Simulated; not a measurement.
# Preparing ZrO2 (P2_1/c) as a host crystal

Aim: the runs on the perfect crystal ZrO2 (P2_1/c) that a defect calculation needs first.

Calculated with an electronic-structure code; plane-wave PAW DFT, PBEsol; relaxation of the host's cell and atoms; PAW set soft_1, in the first sound run; inputs show where later runs differ.

This is a report of a sequence of runs, with most program output left out.

### 1. The starting structure

It takes space group P2_1/c (No. 14, monoclinic). The conventional cell has a = 5.154 Å, b = 5.228 Å, c = 5.330 Å, α = 90.00°, β = 99.44°, γ = 90.00°. Nearest to Zr lie 7 O at 2.06 to 2.26 Å. Nearest to O lie 3 Zr at 2.06 to 2.16 Å. Nearest to O lie 4 Zr at 2.16 to 2.26 Å. Farther neighbours and most contacts between anions are not listed.

### 2. Host cell relaxation

Lattice and positions are set free, within the symmetry that the program keeps.

Contents of cell/input.yaml:

```yaml
crystal:
  lattice:
    - [5.1539878, 0.0, 0.0]
    - [0.0, 5.2281087, 0.0]
    - [-0.873866, 0.0, 5.2575678]
  atoms:
    - { symbol: Zr, position: [0.72369083, 0.95785343, 0.79040241] }
    - { symbol: Zr, position: [0.72369083, 0.54214657, 0.29040241] }
    - { symbol: Zr, position: [0.27630917, 0.45785343, 0.70959759] }
    - { symbol: Zr, position: [0.27630917, 0.04214657, 0.20959759] }
    - { symbol: O, position: [0.0692086, 0.16628806, 0.84382813] }
    - { symbol: O, position: [0.0692086, 0.33371194, 0.34382813] }
    - { symbol: O, position: [0.55069697, 0.25742044, 0.02139567] }
    - { symbol: O, position: [0.44930303, 0.75742044, 0.47860433] }
    - { symbol: O, position: [0.55069697, 0.24257956, 0.52139567] }
    - { symbol: O, position: [0.44930303, 0.74257956, 0.97860433] }
    - { symbol: O, position: [0.9307914, 0.66628806, 0.65617187] }
    - { symbol: O, position: [0.9307914, 0.83371194, 0.15617187] }
basis:
  ecutwfc: 420
  xc_grid: 2
hamiltonian:
  xc: pbesol
  pseudopotentials: { kind: paw, paw: { folder: soft_1 }, xc_functional: pbe }
kpoints:
  mp_grid: { grid: [6, 6, 5] }
scf:
  occupations: { method: fixed }
  max_iter: 100
relax:
  f_tol: 0.005
  max_steps: 60
  cell: {}
output:
  forces: true
  stress: true
checkpoint:
  write: "../cell.run"
  compress: false
  write_wavefunctions: false
  write_every: 100000
```

The run is started by

```bash
dft run input.yaml --threads 32 --pin off --max-ram 84787MiB --backend cuda --events-out ev --progress --plain --runs-dir out --max-vram 78GiB
```

The job ended after 8.2 s (1 × NVIDIA GB200 with 32 threads of Arm Neoverse V2, shared host; peak memory 0.97 GiB; 25 s of CPU time).

Step by step:

```tsv
step	energy less that of the first step (eV)	largest force component (eV/Å)	pressure (GPa)	volume (Å³)
1	0.0000	0.0688	-3.25	141.67
2	-0.0263	0.0433	0.82	139.14
3	-0.0268	0.0229	0.04	139.65
4	-0.0269	0.0143	-0.04	139.69
5	-0.0272	0.0073	-0.01	139.64
6	-0.0274	0.0029	0.01	139.59
7	-0.0223	0.0029	-0.06	139.59
8	-0.0225	0.0009	0.00	139.54
9*	-0.0224	0.0009	0.00	139.54
```

Relaxation steps marked * repeat the geometry before them on a plane-wave basis chosen anew for their cell, so energy and pressure can jump there. The log counts 2 steps on a newly chosen plane-wave basis, not all of them marked here; energy and pressure can jump at such steps.

Forces are held to the 4 operations that the run works with; a distortion that breaks them can't arise in this run.

```tsv
cell as run	before	after	change
a (Å)	5.154	5.128	-0.5 %
b (Å)	5.228	5.211	-0.3 %
c (Å)	5.330	5.296	-0.6 %
β (°)	99.44	99.61	+0.2 %
volume (Å³/atom)	11.81	11.63	-1.5 %
```

The atoms that moved most (Å, as changes of fractional coordinates times the final cell):

```tsv
atom	dx	dy	dz	length
O12	-0.006	0.014	0.013	0.020
O6	0.006	0.014	-0.013	0.020
O11	-0.006	-0.014	0.013	0.020
O5	0.006	-0.014	-0.013	0.020
Zr2	-0.004	0.006	0.001	0.007
Zr1	-0.004	-0.006	0.001	0.007
Zr4	0.004	0.006	-0.001	0.007
Zr3	0.004	-0.006	-0.001	0.007
```

Numbers from this step:

- pressure: -0.003695 GPa

The relaxation ends with a largest force component of 9.1e-4 eV/Å and a pressure of 0.00 GPa.

### 3. Dielectric tensors of the host

The response to a uniform electric field gives the electronic dielectric tensor.

This step: plane-wave PAW DFPT, PBEsol; dielectric tensors, Born charges and zone-centre modes of the host; PAW set soft_1.

Contents of eps/input.yaml:

```yaml
crystal:
  lattice:
    - [5.1279083163, 0.0, -0.0071125001]
    - [0.0, 5.2112279209, 0.0]
    - [-0.8766996267, 0.0, 5.2229316043]
  atoms:
    - { symbol: Zr, position: [0.7228482262, 0.956728372, 0.7905263313] }
    - { symbol: Zr, position: [0.7228482262, 0.543271628, 0.2905263313] }
    - { symbol: Zr, position: [0.2771517738, 0.456728372, 0.7094736687] }
    - { symbol: Zr, position: [0.2771517738, 0.043271628, 0.2094736687] }
    - { symbol: O, position: [0.0699781314, 0.1635245298, 0.8413470271] }
    - { symbol: O, position: [0.0699781314, 0.3364754702, 0.3413470271] }
    - { symbol: O, position: [0.5513387855, 0.2577180443, 0.0204873365] }
    - { symbol: O, position: [0.4486612145, 0.7577180443, 0.4795126635] }
    - { symbol: O, position: [0.5513387855, 0.2422819557, 0.5204873365] }
    - { symbol: O, position: [0.4486612145, 0.7422819557, 0.9795126635] }
    - { symbol: O, position: [0.9300218686, 0.6635245298, 0.6586529729] }
    - { symbol: O, position: [0.9300218686, 0.8364754702, 0.1586529729] }
basis:
  ecutwfc: 420
hamiltonian:
  xc: pbesol
  pseudopotentials: { kind: paw, paw: { folder: soft_1 }, xc_functional: pbe }
kpoints:
  mp_grid: { grid: [5, 5, 5] }
scf:
  occupations: { method: fixed }
  max_iter: 100
phonons:
  method: dfpt
  dielectric: true
  rigid_motions: translations
```

It took 20 s on 1 × NVIDIA GB200 with 32 threads; peak memory 3.2 GiB.

Electronic dielectric tensor:

```
5.40 0.00 0.17
0.00 5.46 0.00
0.17 0.00 5.07
```

Static dielectric tensor:

```
23.33  0.00  1.23
 0.00 21.49  0.00
 1.23  0.00 17.10
```

The principal values of the electronic dielectric tensor are 5.00, 5.46 and 5.47. The principal values of the static dielectric tensor are 16.87, 21.49 and 23.57.

### 4. Defect free supercell relaxed in its symmetry

This cell, the one that will hold the defects, is built from the relaxed host. Its coarser k-points can move the atoms a little, so it is relaxed from the symmetric sites, as the reference for the test of stability.

This step: plane-wave PAW DFT, PBEsol; relaxation of the defect-free supercell in its symmetry; PAW set soft_1.

System of this step: ZrO2 (P2_1/c). The cell holds 72 atoms: 24 Zr and 48 O. Its edges and angles: a = 11.504 Å, b = 7.311 Å, c = 10.592 Å, α = 83.3°, β = 98.6°, γ = 107.6°.

Contents of pristine.symmetric/input.yaml:

```yaml
crystal:
  lattice:
    - [10.2558166326, 5.2112279209, -0.0142250002]
    - [-5.1279083163, 5.2112279209, 0.0071125001]
    - [-1.7533992534, 0.0, 10.4458632085]
  atoms:
    - { symbol: Zr, position: [0.2265255328, 0.7302028393, 0.3952631657] }
    - { symbol: Zr, position: [0.5598588661, 0.396869506, 0.3952631657] }
    - { symbol: Zr, position: [0.8931921995, 0.0635361726, 0.3952631657] }
    - { symbol: Zr, position: [0.0887066181, 0.4545650099, 0.1452631656] }
    - { symbol: Zr, position: [0.4220399514, 0.1212316766, 0.1452631656] }
    - { symbol: Zr, position: [0.7553732847, 0.7878983433, 0.1452631656] }
    - { symbol: Zr, position: [0.2446267153, 0.2121016567, 0.3547368343] }
    - { symbol: Zr, position: [0.5779600486, 0.8787683234, 0.3547368343] }
[... 60 atom lines left out ...]
    - { symbol: O, position: [0.8645154661, 0.7990090637, 0.8293264865] }
    - { symbol: O, position: [0.2554991129, 0.5809763572, 0.5793264864] }
    - { symbol: O, position: [0.5888324462, 0.2476430239, 0.5793264864] }
    - { symbol: O, position: [0.9221657795, 0.9143096906, 0.5793264864] }
basis:
  ecutwfc: 420
  xc_grid: 2
hamiltonian:
  xc: pbesol
  pseudopotentials: { kind: paw, paw: { folder: soft_1 }, xc_functional: pbe }
kpoints:
  mp_grid: { grid: [1, 1, 1] }
scf:
  occupations: { method: fermi_dirac, width: 0.01 }
  max_iter: 100
  lower_state_search: "off"
output:
  forces: true
relax:
  f_tol: 0.015
  max_steps: 60
  escape_saddle: false
checkpoint:
  write: "../pristine.symmetric.run"
  compress: false
  write_wavefunctions: false
  write_every: 100000
```

Elapsed: 5.7 s, on 1 × NVIDIA GB200 with 32 threads; peak memory 1.2 GiB.

Step by step:

```tsv
step	energy less that of the first step (eV)	largest force component (eV/Å)
1	0.0000	0.3011
2	-0.1224	0.1778
3	-0.1794	0.1370
4	-0.1791	0.1628
5	-0.2032	0.0356
6	-0.2059	0.0352
7	-0.2065	0.0124
```

Relaxation step 4 was tried and not accepted.

Forces are held to the 12 operations that the run works with; a distortion that breaks them can't arise in this run.

The atoms that moved most (Å):

```tsv
atom	dx	dy	dz	length
O52	0.029	0.058	-0.060	0.088
O67	-0.029	-0.058	0.060	0.088
O54	0.029	0.058	-0.060	0.088
O53	0.029	0.058	-0.060	0.088
O68	-0.029	-0.058	0.060	0.088
O69	-0.029	-0.058	0.060	0.088
O16	0.029	0.058	-0.060	0.088
O31	-0.029	-0.058	0.060	0.088
```

The relaxation ends 2.9 meV an atom lower, with a largest force component of 0.012 eV/Å.

### 5. Defect free supercell relaxed from displaced atoms

This step: plane-wave PAW DFT, PBEsol; relaxation of the defect-free supercell from random displacements, a test of the host's stability; PAW set soft_1.

pristine.rattled/input.yaml, as its differences from pristine.symmetric/input.yaml of step 4:

```diff
@@ -94,6 +94,6 @@
   f_tol: 0.015
-  max_steps: 60
-  escape_saddle: false
+  max_steps: 120
+  random_displacement: { amplitude: 0.06, seed: 635 }
 checkpoint:
-  write: "../pristine.symmetric.run"
+  write: "../pristine.rattled.run"
   compress: false
```

Elapsed: 7.4 s, on 1 × NVIDIA GB200 with 32 threads; peak memory 1.2 GiB; 23 s of CPU time.

Relaxation path:

```tsv
step	energy less that of the first step (eV)	largest force component (eV/Å)
1	0.0000	1.9579
2	-1.2077	0.8488
3	-1.8404	0.2365
4	-1.5241	0.9038
5	-1.8727	0.0837
6	-1.8753	0.0661
7	-1.8607	0.2192
8	-1.8770	0.0152
9	-1.8771	0.0088
```

Relaxation steps 4, 7 were tried and not accepted.

The atoms that moved most (Å, from the sites as typed, ahead of the random displacement, the mean shift of all atoms taken out):

```tsv
atom	dx	dy	dz	length
O33	-0.029	-0.058	0.060	0.089
O32	-0.029	-0.059	0.060	0.089
O54	0.030	0.058	-0.060	0.089
O52	0.029	0.059	-0.060	0.089
O53	0.029	0.059	-0.059	0.089
O31	-0.029	-0.058	0.060	0.088
O17	0.030	0.058	-0.060	0.088
O67	-0.029	-0.058	0.060	0.088
```

The relaxation ends 26 meV an atom lower than the displaced start, with a largest force component of 0.0088 eV/Å.

### 6. Host on a dense mesh

This step: plane-wave PAW DFT, PBEsol; single point of the defect-free host, a test of the k-point sampling; PAW set soft_1.

System of this step: ZrO2 (P2_1/c). The structure is monoclinic, space group P2_1/c (No. 14). The conventional cell has a = 5.128 Å, b = 5.211 Å, c = 5.296 Å, α = 90.00°, β = 99.61°, γ = 90.00°. Nearest to Zr lie 7 O at 2.05 to 2.25 Å. Nearest to O lie 3 Zr at 2.05 to 2.15 Å. Nearest to O lie 4 Zr at 2.15 to 2.25 Å. Farther neighbours and most contacts between anions are not listed.

dense/input.yaml, as its differences from eps/input.yaml of step 3:

```diff
@@ -20,2 +20,3 @@
   ecutwfc: 420
+  xc_grid: 2
 hamiltonian:
@@ -24,9 +25,11 @@
 kpoints:
-  mp_grid: { grid: [5, 5, 5] }
+  mp_grid: { grid: [6, 6, 6] }
 scf:
-  occupations: { method: fixed }
+  occupations: { method: fermi_dirac, width: 0.01 }
   max_iter: 100
-phonons:
-  method: dfpt
-  dielectric: true
-  rigid_motions: translations
+  lower_state_search: "off"
+checkpoint:
+  write: "../dense.run"
+  compress: false
+  write_wavefunctions: false
+  write_every: 100000
```

Run time: 1.9 s. Hardware: 1 × NVIDIA GB200 with 32 threads; peak memory 0.98 GiB; 4.1 s of CPU time.

### 7. Defect free supercell at the zone centre

The supercell is run at the zone centre, to see how far that sampling misses the dense mesh.

System of this step: ZrO2 (P2_1/c). The cell holds 72 atoms: 24 Zr and 48 O. Cell: a = 11.504 Å, b = 7.311 Å, c = 10.592 Å, α = 83.3°, β = 98.6°, γ = 107.6°.

pristine.sampling_gamma/input.yaml, as its differences from pristine.rattled/input.yaml of step 5:

```diff
@@ -90,10 +90,4 @@
   lower_state_search: "off"
-output:
-  forces: true
-relax:
-  f_tol: 0.015
-  max_steps: 120
-  random_displacement: { amplitude: 0.06, seed: 635 }
 checkpoint:
-  write: "../pristine.rattled.run"
+  write: "../pristine.sampling_gamma.run"
   compress: false
```

It took 1.6 s on 1 × NVIDIA GB200 with 32 threads; peak memory 1.2 GiB; 2.6 s of CPU time.

### 8. Outcome

```json
{"primitive cell vectors, lengths": "5.128, 5.211, 5.296 Å", "electronic dielectric constant": "principal values (5.00, 5.46, 5.47)", "static dielectric constant": "principal values (16.87, 21.49, 23.57)", "gap on the k-mesh of the response run (PBEsol)": "3.63 eV", "supercell relaxed in its symmetry less the displaced and relaxed one": "0.000 eV", "energy an atom at the zone centre alone less that on the dense mesh": "-0.005 eV"}
```

What this shows: Step 4: First to last step the energy falls by 0.206 eV; the largest move, 0.09 Å, is that of O52 and 11 other atoms alike. Step 5: The energy fell by 1.877 eV from the randomly displaced start; against the sites as typed, O33 ends farthest off, by 0.09 Å, once the mean shift is taken out. The displaced cell ends within 0.01 eV of the symmetric one relaxed in its symmetry, so no lower structure shows in this supercell. The k-mesh can miss the band edges, so this gap is an upper bound at this level. All at zero temperature.

[Logs are printed without paths, hosts, clocks, repeated set-up lines and the standing remarks that a program may print on its own settings, such as how far it seeks lower states.]

[Hosts, paths, dates, database ids (printed as entryN), source tags and the programs' standing remarks are cut or masked in the printed files.]

[Runs of the host that timed out are not shown.]

[For some hosts the program warned that the k-mesh of the response run may be too coarse for force constants and the static dielectric constant; such warnings are not always shown.]
